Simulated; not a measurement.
# SrBiClO2 (model structure): second-harmonic generation and kin

How strongly does SrBiClO2 (model structure) double the frequency of light? The structure is a model built here, which may or may not match a known phase.

Method: DFT, PBE, plane-wave PAW, default files, scalar-relativistic, independent-particle optical response without local fields.

## (1) Set-up

The cell holds 5 atoms: 1 Bi, 1 Sr, 1 Cl and 2 O. Its edges and angles: a = 5.619 Å, b = 8.884 Å, c = 32.054 Å, α = 90.0°, β = 90.0°, γ = 18.4°. All Ba replaced by Sr in a single layer of BaBiClO2. Vacuum lies along c. The height across the vacuum is the one that the program set for its solve, not the one typed.

## (2) Relaxation

Spectra hang on bond lengths, so the cell is first brought to its minimum.

This step: DFT, PBE, plane-wave PAW, default files, scalar-relativistic, relaxation.

File input.yaml:

```yaml
crystal:
  lattice:
    - [5.61868564, 0.0, 0.0]
    - [8.42802845, 2.80934282, 0.0]
    - [0.0, 0.0, 20.25540317]
  atoms:
    - { symbol: Bi, position: [0.0, 0.0, 0.39812349] }
    - { symbol: Sr, position: [0.5, 0.0, 0.52331629] }
    - { symbol: Cl, position: [0.0, 0.0, 0.60187651] }
    - { symbol: O, position: [0.5, 0.5, 0.44357986] }
    - { symbol: O, position: [0.0, 0.5, 0.44357986] }
  periodic: [true, true, false]
kpoints:
  mp_grid: { grid: [15, 15, 1] }
scf:
  occupations: { method: fermi_dirac, width: 0.05 }
hamiltonian:
  xc: pbe
  pseudopotentials: { kind: paw }
output:
  forces: true
  stress: true
relax:
  f_tol: 0.02
  max_steps: 50
  cell: {}
```

Launch:

```
$ dft run input.yaml --threads 4 --pin off --max-ram 8192MiB --backend cpu --events-out ev --progress --plain --runs-dir out
```

Numbers of over 12 decimals in the logs are rounded to 6 here.

Log:

```text
[...]
cell:  # Å, volume = 512.8526 Å³
    - [5.656774, 1.0067792377022818e-8, 0]
    - [8.485161, 2.828387, 0]
    - [0, 0, 32.054199]
  atoms:
    - { symbol: Bi, position: [0, 0, 0.254137] }
    - { symbol: Sr, position: [0.5, 0, 0.332671] }
    - { symbol: Cl, position: [0, 0, 0.370254] }
    - { symbol: O, position: [0.500000, 0.5, 0.283072] }
    - { symbol: O, position: [1.1102230246251565e-16, 0.5, 0.283072] }
[key lines of the parts left out:]
SCF converged after 7 iterations
Free energy (F): -18159.747501 eV
Fermi energy:    -4.739727 eV
P = ½ c Tr σ = 0.0322 N/m
```

Run time: 34 s. Hardware: 4 threads of AMD EPYC 9R45, shared host; peak memory 1 GiB.

With the open boundary the program solves in a cell lengthened to 32.1 Å along the normal; volumes below are of that cell.

Step by step:

```tsv
step	energy less that of the first step (eV)	largest force component (eV/Å)	volume (Å³)
1	0.0000	0.9872	505.97
2	-0.1608	0.3425	506.92
3	-0.1947	0.0542	512.13
4	-0.1952	0.0070	512.32
5*	-0.1975	0.0071	512.32
6	-0.1974	0.0012	512.85
7*	-0.1975	0.0012	512.85
```

Relaxation steps marked * repeat the geometry before them on a plane-wave basis chosen anew for their cell, so energy and pressure can jump there.

The run keeps the 8 symmetry operations that it works with, so distortions that break them were not tested.

```tsv
cell as run	before	after	change
a (Å)	5.619	5.657	+0.7 %
b (Å)	8.884	8.944	+0.7 %
```

The atoms that moved most (Å, along periodic axes as changes of fractional coordinates times the final cell, across vacuum about the mean position):

```tsv
atom	dx	dy	dz	length
Cl3	0.000	0.000	-0.323	0.323
O4	0.000	0.000	0.089	0.089
O5	0.000	0.000	0.089	0.089
Bi1	0.000	0.000	0.082	0.082
Sr2	0.000	0.000	0.064	0.064
```

The relaxation ends with a largest force component of 0.0012 eV/Å.

## (3) Ground state and bands

First the ground state: is it a metal or has it a gap?

This step: DFT, PBE, plane-wave PAW, default files, scalar-relativistic, ground state.

File input.yaml:

```yaml
crystal:
  lattice:
    - [5.6567740252, 1.01e-08, 0.0]
    - [8.4851610328, 2.8283870277, 0.0]
    - [0.0, 0.0, 32.0541991344]
  atoms:
    - { symbol: Bi, position: [0.0, 0.0, 0.2541370684] }
    - { symbol: Sr, position: [0.5, 0.0, 0.3326709727] }
    - { symbol: Cl, position: [0.0, 0.0, 0.3702543255] }
    - { symbol: O, position: [0.5, 0.5, 0.2830720502] }
    - { symbol: O, position: [0.0, 0.5, 0.2830720502] }
  periodic: [true, true, false]
kpoints:
  mp_grid: { grid: [15, 15, 1] }
  band_path:
    path:
      - [0.0, 0.5, 0.0]
      - [0.0, 0.0, 0.0]
      - [-0.5, -0.5, 0.0]
      - [0.0, 0.5, 0.0]
    npoints: 20
scf:
  occupations: { method: fermi_dirac, width: 0.05 }
  n_extra_bands: 9
hamiltonian:
  xc: pbe
  pseudopotentials: { kind: paw }
output:
  forces: true
  stress: true
  populations: true
  write_bands: true
  write_density: true
  write_potential: true
  elf: true
  volumetric_format: npy
```

Log:

```text
[...]
Crystal: 5 atoms, lattice volume = 512.853 Å³
Basis set: ecut = 420 eV, 10043 PW (Γ), FFT grids on a1−a2, 2a1−a2, a3, exchange–correlation on 54×54×432 points (8 copies of the dense FFT grid, shifted against one another)
Bands: 31, of which v1, the nominal top of the filled ones, is band 22 counted from 1 (21 counted from 0)
[...]
k-points: 36 of 225
[...]
SCF 1 converged in 8 iterations: F = -18159.747501 eV  dr2 = 1.47e-8
[...]
SCF converged after 8 iterations
Free energy (F): -18159.747501 eV
[...]
Fermi energy:    -4.739755 eV
[...]
```

Run time: 14 s. Hardware: 4 threads; peak memory 1.3 GiB.

Numbers from this step:

| Property | Result |
| --- | --- |
| free energy | -18159.7475 eV |
| Fermi energy | -4.740 eV |
| gap by band count | 1.045 eV |
| electrons | 44 |
| symmetry operations | 8 |
| gap on the path | 1.026 eV |
| least direct gap on the path | 1.532 eV |

There is a gap, 1.03 eV on the path.

## (4) Spectrum

The spectrum is a sum over vertical transitions between filled and empty bands at the fixed density, so many empty bands are needed.

This step: DFT, PBE, plane-wave PAW, default files, scalar-relativistic, independent-particle optical response without local fields.

input.yaml, the sections that differ from step 3:

```yaml
kpoints:
  mp_grid: { grid: [15, 15, 1] }
scf:
  occupations: { method: fixed }
output:
  optics:
    e_range: [0, 20]
    de: 0.05
    sigma: 0.1
    nscf_kmesh: { grid: [20, 20, 1] }
    bands: { spectra_wanted_up_to: 20 }
# crystal, hamiltonian: as in step 3
```

Log:

```text
[...]
Crystal: 5 atoms, lattice volume = 512.853 Å³
Basis set: ecut = 420 eV, 10043 PW (Γ), FFT grids on a1−a2, 2a1−a2, a3
Bands: 27, of which v1, the nominal top of the filled ones, is band 22 counted from 1 (21 counted from 0)
Symmetry: 8 space group operations
[...]
k-points: 36 of 225
[...]
SCF iter   1: F=—  HF=-18159.745994 eV  |F-HF|=—  |Δ(HF+E_count)|=         —  Δρ=1.14e-3  dr2=1.87e-2  ethr=1.77e-3  ⟨swp⟩=7.1  Hψ=5188  notcnv=0  defer=106
[...]
SCF iter  11: F=-18159.747575 eV  HF=-18159.747575 eV  |F-HF|=5.09e-11  |Δ(HF+E_count)|=  5.82e-11  Δρ=2.96e-8  dr2=7.52e-12  ethr=1.00e-12  ⟨swp⟩=22.5  Hψ=7354  notcnv=0
SCF 1 converged in 11 iterations: F = -18159.747575 eV  dr2 = 7.52e-12
[...]
NSCF: frozen V_eff on 66 k-points
[...]
output.optics: what the bands over the 167 summed would add to eps1, eps2 and the energy-loss function is held between a lower and an upper bound (5 Lanczos steps). eps1, eps2 and their loss function (loss_summed_bands) are given on every row as the summed bands alone make them. Along an axis, on a row where the two bounds hold the loss function to about 1 % of the greater of itself and 0.5 % of |1/eps|, its cell (loss_completed) is given, with the completed eps1 and eps2 that it is formed of (a cell that is left empty reads nan in the table and null in the record). The two bounds hold it so along every axis on all 401 rows up to 20.000 eV. [rest of the remark cut]
SCF converged after 11 iterations
Free energy (F): -18159.747575 eV
[...]
Internal energy: -18159.747575 eV  (E = F + TS)
E sigma→0 (E₀):  -18159.747575 eV
Fermi energy:    -5.297952 eV
[...]
--- Band table (eV; the first three rows and the last of 36) ---
  k-point 0: bands = [... 18 lower, -6.6140, -5.9753, -5.9753, -5.7845, -4.2528, -1.5284 (-1.5664°), -0.6824, 0.0139, ... 1 higher]
  k-point 1: bands = [... 18 lower, -6.6135, -6.1456, -5.9548, -5.7205, -4.0490, -1.4589 (-1.4930°), -0.6403, 0.0579, ... 1 higher]
  k-point 2: bands = [... 18 lower, -6.6534, -6.4210, -5.8971, -5.7072, -3.5041, -1.3022 (-1.3178°), -0.6662, -0.0633, ... 1 higher]
  k-point 35: bands = [... 18 lower, -6.6321, -6.5532, -6.4486, -5.7573, -2.1546, -1.4748, 0.4780 (0.4510°), 0.8576, ... 1 higher]
  ° read free of the cell's end (the report's vacuum.weakly_bound_levels)
```

It took 2.7 min on 4 threads; peak memory 3.8 GiB; 10 min of CPU time.

Read-outs, printed or worked out from the files:

- static polarisability along x: 2.170 Å
- onset (0.5 % absorbance, or the direct gap if higher): 1.681 eV
- strongest absorbance peak: 9.104 eV
- peak absorbance: 13.39 %
- least direct gap on the mesh: 1.532 eV
- bands summed: 167
- spectra valid up to: 28.31 eV
- program's estimate of the k-sum error in Im epsilon: 0.51 %
- electrons in the f-sum: 33.77

The absorbance of the free sheet, E ∥ x or y has structure finer than the step of the table below, so its rows give means over 0.5 eV, whole bins alone (the curve runs from 0 to 20 eV). Peaks (eV: height): 4.40: 7.40, 4.75: 7.34, 5.55: 11.1, 7.60: 10.3, 9.10: 13.4, 14.35: 8.83, 17.45: 6.63.

Absorbance of the free sheet, E ∥ x or y against photon energy; means over each step:

photon energy (eV), absorbance of the free sheet, E ∥ x or y (%) and a bar:
```
      1.0        0.0 
      1.5        0.2 #
      2.0        0.9 ##
      2.5        0.7 ##
      3.0        0.6 ##
      3.5        1.2 ###
      4.0        4.2 ###########
      4.5        6.6 ##################
      5.0        6.9 ##################
      5.5       10.1 ###########################
      6.0        9.3 #########################
      6.5        8.4 ######################
      7.0        8.0 #####################
      7.5        8.9 ########################
      8.0        9.3 #########################
      8.5        9.4 #########################
      9.0       11.2 ##############################
      9.5        9.8 ##########################
     10.0        8.0 #####################
     10.5        7.3 ####################
     11.0        5.8 ################
     11.5        5.8 ################
     12.0        5.5 ###############
     12.5        6.1 ################
     13.0        5.9 ################
     13.5        6.5 #################
     14.0        7.5 ####################
     14.5        7.8 #####################
     15.0        6.8 ##################
     15.5        6.0 ################
     16.0        5.2 ##############
     16.5        5.4 ##############
     17.0        5.9 ################
     17.5        6.3 #################
     18.0        5.7 ###############
     18.5        4.5 ############
     19.0        3.7 ##########
     19.5        3.6 ##########
```

## (5) Second-order susceptibility

Perturbation theory gives the static χ(2) as a third derivative of the energy, with local fields and without empty bands; it vanishes with a centre of inversion.

This step: DFT, PBE, plane-wave PAW, default files, scalar-relativistic, static second-order response by perturbation theory.

Edit input.yaml of step 4 so:

```diff
@@ -19,8 +19,3 @@
   pseudopotentials: { kind: paw }
-output:
-  optics:
-    e_range: [0, 20]
-    de: 0.05
-    sigma: 0.1
-    nscf_kmesh: { grid: [20, 20, 1] }
-    bands: { spectra_wanted_up_to: 20 }
+dielectric:
+  raman: true
```

Log:

```text
[...]
Crystal: 5 atoms, lattice volume = 512.853 Å³
Basis set: ecut = 420 eV, 10043 PW (Γ), exchange–correlation on 120×120×432 points (8 copies of the dense FFT grid, shifted against one another)
Bands: 27, of which v1, the nominal top of the filled ones, is band 22 counted from 1 (21 counted from 0)
[...]
k-points: 64 of 225 (irreducible under 2 space group operations, time reversal used)
[...]
SCF 1 converged in 10 iterations: F = -18159.747501 eV  dr2 = 2.14e-11
[...]
DFPT response loops at Γ: preconditioner auto → none (the input reference at scf.mixing.eps_inf says where Resta's filter doesn't serve); β = 0.50; Broyden in place of MSR1
[...]
Bands: 23, of which v1, the nominal top of the filled ones, is band 22 counted from 1 (21 counted from 0)
k-points: 72 of 256 (irreducible under 4 space group operations)
[...]
SCF 1 converged in 7 iterations: F = -18159.732233 eV  dr2 = 2.03e-11
[...]
SCF converged after 10 iterations
Free energy (F): -18159.747501 eV
[...]
Fermi energy:    -5.297851 eV
[...]
ε∞ (high-frequency dielectric tensor):
[...]
α∞ (the layer's polarisability for a field applied outside it; Å, Gaussian; ε∞ is over the cell's 32.054 Å):
[...]
solved inside a basis spanned on kpoints, on 16×16×1 k-points: ε∞ is read to err by 5.4e-3, Z* by 2.7e-2 e (field_mesh: kpoints solves on kpoints); Z* is corrected for what the basis lacks
[...]
```

The job ended after 8.6 min (4 threads; peak memory 4.8 GiB).

Numbers from this step:

* largest chi(2) component at low energy: 8.657 nm pm/V

Static second-order susceptibility; symmetry ties some of these components together, cell value times cell height. Chi2, by row:

```tsv
component	χ(2) (nm·pm/V)
xxz	8.66
yyz	8.66
zzz	1.86
```

## (6) What came out

- gap on the path: 1.03 eV
- least direct gap on the path: 1.53 eV
- static polarisability along x: 2.17 Å
- onset (0.5 % absorbance, or the direct gap if higher): 1.68 eV
- strongest absorbance peak: 9.10 eV
- peak absorbance: 13.4 %
- largest chi(2) component at low energy (second-order susceptibility): 8.66 nm pm/V

In words: The largest component at low energy is 8.66 nm pm/V. In the base spectrum excitons and phonon-assisted transitions are missing, and so are local fields; PBE gaps are as a rule too small, which pulls the onset down and the polarisability up, while the missing spin-orbit coupling works the other way with such heavy atoms. In the base run ε includes the program's bounded estimate of what the bands above those summed add. Spin-orbit coupling is left out although heavy atoms are present. In the base run the cell is 32.1 Å high, and the in-plane polarisability is (ε − 1) times that height over 4π; a run in another cell uses its own height.

[Logs are printed without paths, hosts, clocks, repeated set-up lines and the standing remarks that a program may print on its own settings, such as how far it seeks lower states.]

[Hosts, paths, dates, database ids (printed as entryN), source tags and the programs' standing remarks are cut or masked in the printed files.]
